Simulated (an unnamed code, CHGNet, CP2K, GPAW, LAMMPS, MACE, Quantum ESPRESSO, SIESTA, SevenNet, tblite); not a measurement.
# Amorphous 73P2O5-20PbO-7Al2O3 (mol %) (88 atoms): one structure in several programs

Wanted: errors of other methods on amorphous 73P2O5-20PbO-7Al2O3 (mol %) (88 atoms). A plane-wave run serves as the reference.

Calculated with the unnamed code; Kohn-Sham DFT, PBE, PAW, plane waves.

**1. Starting point**

The cell holds 88 atoms: 22 P, 3 Pb, 2 Al and 61 O. Cell: a = 10.812 Å, b = 10.812 Å, c = 10.812 Å, α = 90.0°, β = 90.0°, γ = 90.0°. 88 atoms (22 P, 3 Sr, 2 Al, 61 O) placed at random at 2.63 g/cm³, melted at 5000 K for 10 ps at fixed volume with the Morse and Coulomb pair potential with partial charges (Pedone, Malavasi, Menziani, Cormack and Segre, J. Phys. Chem. B 110, 11780 (2006)). Quenched from 5000 K to 300 K at 10 K/ps and fixed volume, held 10 ps at zero pressure, then minimised at fixed cell. Then Sr was replaced by Pb and the cell scaled by 1.008 (the potential has no terms for the new elements, so the cell is a start for a DFT relaxation).

**2. Plane-wave reference**

The PAW files are the set soft_2.

Contents of input.yaml:

```yaml
crystal:
  lattice:
    - [10.8122, 0.0, 0.0]
    - [0.0, 10.8122, 0.0]
    - [0.0, 0.0, 10.8122]
  atoms:
    - { symbol: P, position: [0.8182, 0.19644, 0.35154] }
    - { symbol: P, position: [0.53365, 0.46198, 0.53008] }
    - { symbol: P, position: [0.9185, 0.79954, 0.07073] }
    - { symbol: P, position: [0.92143, 0.39195, 0.00296] }
    [... 78 atom lines left out ...]
    - { symbol: O, position: [0.44896, 0.40274, 0.42398] }
    - { symbol: O, position: [0.90613, 0.12432, 0.70948] }
    - { symbol: O, position: [0.29336, 0.04512, 0.03053] }
    - { symbol: O, position: [0.43812, 0.38579, 0.93163] }
    - { symbol: O, position: [0.3494, 0.91513, 0.35558] }
    - { symbol: O, position: [0.41682, 0.61794, 0.8942] }
kpoints:
  mp_grid: { grid: [1, 1, 1] }
hamiltonian:
  xc: pbe
scf:
  occupations: { method: fermi_dirac, width: 0.05 }
output:
  forces: true
  eigenvalues: true
  populations: true
  stress: true
```

Started as:

```bash
> dft run input.yaml --threads 8 --pin off --max-ram 15872MiB --backend cpu --events-out ev --progress --plain --runs-dir out
```

Numbers of over 12 decimals in the logs are rounded to 6 here.

Output:

```text
[...]
Pseudopotentials: kind: paw
Pseudopotential: P, paw, valence charge 5, recommended cutoff 420 eV (normal), P.paw
Pseudopotential: Pb, paw, valence charge 14, recommended cutoff 420 eV (normal), Pb.paw
Pseudopotential: Al, paw, valence charge 3, recommended cutoff 420 eV (normal), Al.paw
Pseudopotential: O, paw, valence charge 6, recommended cutoff 420 eV (normal), O.paw
[... 5 lines on functional and potentials left out ...]
Crystal: 88 atoms, lattice volume = 1263.986 Å³
Basis set: ecut = 420 eV, 24837 PW (Γ), exchange–correlation on 150×150×150 points (8 copies of the dense FFT grid, shifted against one another)
Bands: 350, of which v1, the nominal top of the filled ones, is band 262 counted from 1 (261 counted from 0)
Symmetry: 1 space group operations
Space group: P1 (ITA 1), of the structure as read, at distance tolerance 1.1e-4 Å
k-points: 1
[... 9 lines on functional and potentials left out ...]
Initial density: superposition of atomic densities (neutral atoms: chi_scale 0, normalization atom), corrected by the library's trained network
Initial wavefunctions: pseudopotential atomic-orbital guess
[...]
SCF iter   1: F=—  HF=-88042.237980 eV  |F-HF|=—  |Δ(HF+E_count)|=         —  Δρ=7.10e-3  dr2=9.90e-1  ethr=1.77e-3  ⟨swp⟩=7.0  Hψ=1835  notcnv=0  defer=64
preconditioner: auto → Resta (q_TF=auto, 2.356 Å⁻¹)  ε∞=3.2  [insulator: Δε(μ)=1.753 eV  Ē_g=16.210 eV  σ=0.050 eV  W_gap=1.00  n_scr=256 (ndim 8)  ℏωp=23.9 eV  f_vac=0.196  D(μ)=0.00/eV (n_scr^D=0)  ε∞_Penn≈3.2]
[...]
SCF iter  10: F=—  HF=-88041.933301 eV  |F-HF|=—  |Δ(HF+E_count)|=   7.45e-8  Δρ=3.35e-6  dr2=1.30e-7  ethr=1.62e-10  ⟨swp⟩=3.0  Hψ=488  notcnv=0  defer=79
SCF iter  11: F=-88041.933301 eV  HF=-88041.933301 eV  |F-HF|=7.74e-9  |Δ(HF+E_count)|=   4.23e-8  Δρ=9.96e-7  dr2=1.34e-8  ethr=1.91e-11  ⟨swp⟩=22.0  Hψ=2221  notcnv=0
SCF 1 converged in 11 iterations: F = -88041.933301 eV  dr2 = 1.34e-8
[...]
SCF converged after 11 iterations
Free energy (F): -88041.933301 eV
Harris-Foulkes:  -88041.933301 eV  (|F-HF|=7.74e-9)
Internal energy: -88041.932988 eV  (E = F + TS)
E sigma→0 (E₀):  -88041.933144 eV
Entropy (-TS):   -0.000314 eV (-0.004 meV/atom)
Fermi energy:    5.148983 eV
--- Per-component energies (eV) ---
[...]
Σ components = -88041.933301   (vs F -88041.933301, Δ=0.00e0)
--- Forces (eV/Å), atoms counted from 1 ---
  atom   1  P     -2.61323670    -0.79260990    -1.41363793
  atom   2  P      2.21724324    -1.30483259     4.06387832
  atom   3  P      1.56998282    -2.98652053     1.14938374
  atom   4  P      3.16079166    -5.18959308     0.25917391
[...]
atom  88  O     -0.60931788    -0.43670235     0.61657691
  max |Σ_I F_I| component: 1.62e-5 eV/Å
--- Stress (GPa, compression-positive) ---
       -2.335793       0.596280       0.497123
        0.596283      -0.805733      -0.106419
        0.497121      -0.106418      -2.947586
  P = ⅓ Tr σ = -2.0297 GPa (-20.297 kbar)
--- Band table (eV) ---
  k-point 0: bands = ["-20.9990", "-20.7489", "-20.4437", "-20.1851", [... 334 levels ...], "12.6892", "12.7333", "12.7724", "12.8140", "12.8615", "12.9093", "12.9196", "13.0361", "13.0958", "13.1330", "13.1575", "13.2331"]
--- Löwdin populations: 88 sites ---
  site symbol       q [e]
     0      P      2.6795
     1      P      2.8547
     2      P      2.7731
[...]
87      O      6.7451
  spilling = 0.016489 (of n_electrons = 524.000000)
```

The job ended after 9.6 s (8 threads of Arm Neoverse V2, shared host; peak memory 1.6 GiB; 69 s of CPU time).

Reading the cycles: dr2 is the Hartree energy of the density residual (eV), the measure of convergence; HF is the Harris–Foulkes estimate of the energy, which meets the free energy F at convergence.

Numbers from this run:

| Property | Result |
| --- | --- |
| free energy | -88041.9333 eV |
| free energy per atom | -1000.4765 eV/atom |
| SCF cycles | 11 |
| pressure | -2.03 GPa |
| r.m.s. force component | 1.353 eV/Å |
| longest force | 6.082 eV/Å |
| Fermi energy | 5.149 eV |
| gap (highest filled to lowest empty level) | 0.8801 eV |
| spilling of the projection | 0.01649 |

Length of the force by element:

```
element  coordination  atoms  mean length of the force (eV/Å)  spread  least  most
     Al           all      2                             1.20   0.262  0.939  1.46
      O           all     61                             1.55   0.828  0.374  3.77
      P           all     22                             3.33    1.39  0.423  6.08
     Pb           all      3                             1.16  0.0478   1.12  1.23
```

Löwdin charges by element (they lack the spilled electrons, 0.098 e an atom on average):

```
element  coordination  atoms  mean charge (e)  spread   least    most
     Al           all      2             1.43  0.0172    1.42    1.45
      O           all     61           -0.765  0.0639  -0.937  -0.661
      P           all     22             2.22  0.0526    2.13    2.32
     Pb           all      3             1.17  0.0306    1.15    1.22
```

The levels nearest the highest filled one (over half full), pooled over k-points and spins:

```
level less the highest filled one (eV)  occupation
                                -0.924           2
                                -0.825           2
                                -0.721           2
                                -0.643           2
                                -0.439           2
                                     0           2
                                 0.880           0
                                 0.993           0
                                  1.53           0
                                  1.78           0
                                  2.03           0
                                  2.35           0
```

The run ends at a pressure of -2.03 GPa, with forces up to 6.1 eV/Å.

**3. The ladder**

The programs:
- CHGNet: machine-learned potential, published weights.
- CP2K 2026.2: Gaussian basis with GTH pseudopotentials and a plane-wave density; labels give functional, basis (MOLOPT sets; SR short-range, UZH the newer set with its own potentials), grid cutoff/relative cutoff and solver (OT: orbital transformation; TRS4, TC2, SIGN: linear-scaling purification with its sparsity filter), or its built-in tight binding.
- GPAW 26.7.0: PAW with atomic orbitals (LCAO), plane waves or a real-space grid of spacing h.
- MACE: machine-learned potential, published weights.
- Quantum ESPRESSO 7.5: plane waves; labels (QE) give functional, pseudopotential set and cutoffs of waves/density.
- SIESTA 5.4.2: numerical atomic orbitals, whose automatically made sets are far from complete, with PseudoDojo norm-conserving potentials that we converted to its format (checked against plane waves on the same files for H, C, O, Si, Ge and Ca alone); labels give functional, basis size, energy shift and mesh cutoff.
- SevenNet: machine-learned potential, published weights.
- tblite 0.8.0: extended tight binding, driven from Python.

All use the same cell and atoms; the electronic-structure runs use the same k-mesh, and an electronic temperature of 580 K (0.05 eV) where levels are smeared.

Differences are against the plane-wave reference, forces as r.m.s. over components; share is that over the reference's r.m.s. force, slope the least-squares factor from reference forces to these. Total energies of different programs have different zeros and aren't compared.

```
                                                  run  Δ force, r.m.s. (meV/Å)  share (%)  slope  Δ pressure (GPa)  Δ gap (eV)  cores  CPU time  memory (GiB)
                                            reference                        -          -      -                 -           -      8      69 s           1.6
                              CHGNet r2SCAN potential                      503       37.2  0.796             -4.56           -      1         -             -
CP2K PBE, DZVP-MOLOPT-SR, 300/50 Ry, OT DIIS (coarse)                      165       12.2  1.083              1.29      -0.345      2         -             -
         CP2K PBE, DZVP-MOLOPT-SR, 600/50 Ry, OT DIIS                      136       10.0  1.079              1.19      -0.345      4         -             -
 CP2K PBE, SZV-MOLOPT-SR, 600/50 Ry, OT DIIS (coarse)                     3126        231  0.677              41.4      -0.749      2         -             -
                         GPAW PBE, LCAO dzp, h 0.18 Å                      518       38.3  1.033                 -      -0.297      1         -             -
                GPAW PBE, LCAO dzp, h 0.25 Å (coarse)                      591       43.7  1.038                 -      -0.295      1         -             -
           GPAW PBE, LCAO szp(dzp), h 0.18 Å (coarse)                      730       53.9  1.299                 -      -0.598      1         -             -
                         MACE MP-0b3 medium potential                      313       23.1  0.852           -0.0166           -      1         -             -
             QE PBE, sssp-1.3.0-efficiency, 60/480 Ry                     83.1       6.14  0.979             0.545       0.002      4         -             -
 SIESTA PBE, DZP, shift 0.01 Ry, mesh 100 Ry (coarse)                      309       22.8  1.058              2.38      -0.322      1         -             -
          SIESTA PBE, DZP, shift 0.01 Ry, mesh 500 Ry                      301       22.2  1.060              2.35      -0.322      2         -             -
  SIESTA PBE, SZ, shift 0.01 Ry, mesh 500 Ry (coarse)                     3151        233  0.636              38.5           -      1         -             -
 SIESTA PBE, SZP, shift 0.01 Ry, mesh 500 Ry (coarse)                      834       61.6  1.200              11.2           -      2         -             -
                                 SevenNet 0 potential                      199       14.7  0.958            -0.306           -      1         -             -
                                      tblite GFN1-xTB                      393       29.0  1.071              1.64           -      1         -             -
                                     tblite IPEA1-xTB                      538       39.8  0.775             -3.83           -      1         -             -
```

Rows marked coarse were listed beforehand as settings not expected to be converged; some can still land near the reference.

CPU time is summed over cores on a shared host, where runs went side by side, so it is rough.

Left out of this page: QE PBE, sssp-1.3.0-efficiency, 60/480 Ry (killed or ended with an error).

Runs without a result: CP2K GFN1-xTB, OT DIIS (not converged, the SCF not settling); CP2K PBE0 with truncated exchange and ADMM, PBE0 potentials, DZVP-UZH, 600/50 Ry, OT DIIS (cut off at its time limit); CP2K PBE, SZV-MOLOPT-SR, 600/50 Ry, TRS4 filter 1e-05, SCF 1e-06 (not converged, the SCF not settling); CP2K PBE, SZV-MOLOPT-SR, 600/50 Ry, TRS4 filter 1e-07, SCF 1e-07 (not converged, the SCF not settling); CP2K PBE, SZV-MOLOPT-SR, 600/50 Ry, TRS4 filter 1e-06, SCF 1e-06 (not converged, the SCF not settling).

Mean charges by element (e), by run and scheme:

```
                                         run     scheme      P     Pb     Al      O
                                   reference     Löwdin  +2.22  +1.17  +1.43  -0.77
CP2K PBE, DZVP-MOLOPT-SR, 600/50 Ry, OT DIIS   Mulliken  +0.76  +1.15  +1.10  -0.37
 SIESTA PBE, DZP, shift 0.01 Ry, mesh 500 Ry  Hirshfeld  +0.45  +0.69  +0.44  -0.21
                             tblite GFN1-xTB   Mulliken  +0.56  +0.98  +0.75  -0.27
                            tblite IPEA1-xTB   Mulliken  +0.46  +0.78  +0.35  -0.22
```

The reference's Löwdin charges lack the electrons that the projection spills, 0.098 e an atom on average.

Within one program, basis, potentials and functional, energies share a zero. Each run against its twin at the usual cutoff or grid and solver:

```
                                         run                                twin  Δ energy (meV/atom)  Δ force, r.m.s. (meV/Å)
CP2K PBE, DZVP-MOLOPT-SR, 300/50 Ry, OT DIIS  DZVP-MOLOPT-SR, 600/50 Ry, OT DIIS                -2.46                      109
                GPAW PBE, LCAO dzp, h 0.25 Å                  LCAO dzp, h 0.18 Å                  359                      305
 SIESTA PBE, DZP, shift 0.01 Ry, mesh 100 Ry     DZP, shift 0.01 Ry, mesh 500 Ry                 4.88                     52.3
```

**4. Outcome**

```yaml
reference_r_m_s_force_component: 1.35 eV/Å
nearest_in_forces: QE PBE, sssp-1.3.0-efficiency, 60/480 Ry, 6.1 %
farthest_in_forces: SIESTA PBE, SZ, shift 0.01 Ry, mesh 500 Ry (coarse), 233 %
```

PBE on plane waves or a grid with other potentials, cutoffs or grids, coarse settings apart, differs from the reference by 6.1 % (QE PBE, sssp-1.3.0-efficiency, 60/480 Ry) of the r.m.s. force; potentials, valence shells or grid differ, and the table alone doesn't part them (QE's 60 Ry are 816 eV, against the reference's 420 eV). The PBE runs in local orbitals, coarse settings apart, differ by 10 % (CP2K PBE, DZVP-MOLOPT-SR, 600/50 Ry, OT DIIS) to 38 % (GPAW PBE, LCAO dzp, h 0.18 Å); basis, grid and potentials can all enter. Tight binding differs by 29 % (tblite GFN1-xTB) to 40 % (tblite IPEA1-xTB); it is another model, with fitted parameters of its own, and the xTB methods hold dispersion. Machine-learned potentials differ by 15 % (SevenNet 0 potential) to 37 % (CHGNet r2SCAN potential); they were trained on other programs' data, some at another functional. IPEA1-xTB was fitted to ionisation energies and electron affinities, not to forces or charges. Runs with settings chosen to be coarse differ by 12 % (CP2K PBE, DZVP-MOLOPT-SR, 300/50 Ry, OT DIIS) to 233 % (SIESTA PBE, SZ, shift 0.01 Ry, mesh 500 Ry), their programs' other errors included. The tblite GFN1-xTB pressure misses by +1.6 GPa. At the same functional, gaps differ from the reference's 0.880 eV by between -0.75 and +0.00 eV. In pressure, CP2K PBE, SZV-MOLOPT-SR, 600/50 Ry, OT DIIS misses by +41.4 GPa, at the same functional. Charges hang on model, scheme and program or settings: among these rows the mean for P runs from +0.45 to +2.22 e. In the reference: filled and empty levels are parted by 0.880 eV (at Γ alone); a semilocal functional narrows such gaps, while the missing spin–orbit coupling widens them for these heavy elements, so the errors pull opposite ways. In a disordered cell it changes from sample to sample, and tail or defect levels can set it. In the reference: mean Löwdin charges: Al +1.43, O -0.77, P +2.22, Pb +1.17 e (they miss 1.6 % of the electrons, so they add up to more than the cell's charge). Periodic xTB results under one method name differ between programs and library versions. The potentials hold different valence shells: 524 electrons in the reference, 494 in CP2K with SZV-MOLOPT-SR; this bears on differences. Machine-learned potentials mimic data converged in k, so the reference's own k-point error enters their differences. The quench rate of 10 K/ps is many orders above laboratory rates, so the cell is likely richer in defects and strain than a real sample. The network of bonds at the start is that of the classical potential that made the cell, and needn't be the one that DFT or experiment would give. The reference's pressure of -2.0 GPa belongs to a cell and atoms that aren't relaxed at this level. The electronic-structure runs sample only Γ, in a cell whose shortest periodic width is 11 Å. Spin–orbit coupling is left out, which matters for the levels of the heavy elements.

[Also dropped from logs without a mark: logging warnings of Python, and SIESTA's first energy breakdown and zero terms.]

[Logs are printed without paths, hosts, clocks, repeated set-up lines and the standing remarks that a program may print on its own settings, such as how far it seeks lower states.]

[Hosts, paths, dates, database ids (printed as entryN), source tags and the programs' standing remarks are cut or masked in the printed files.]
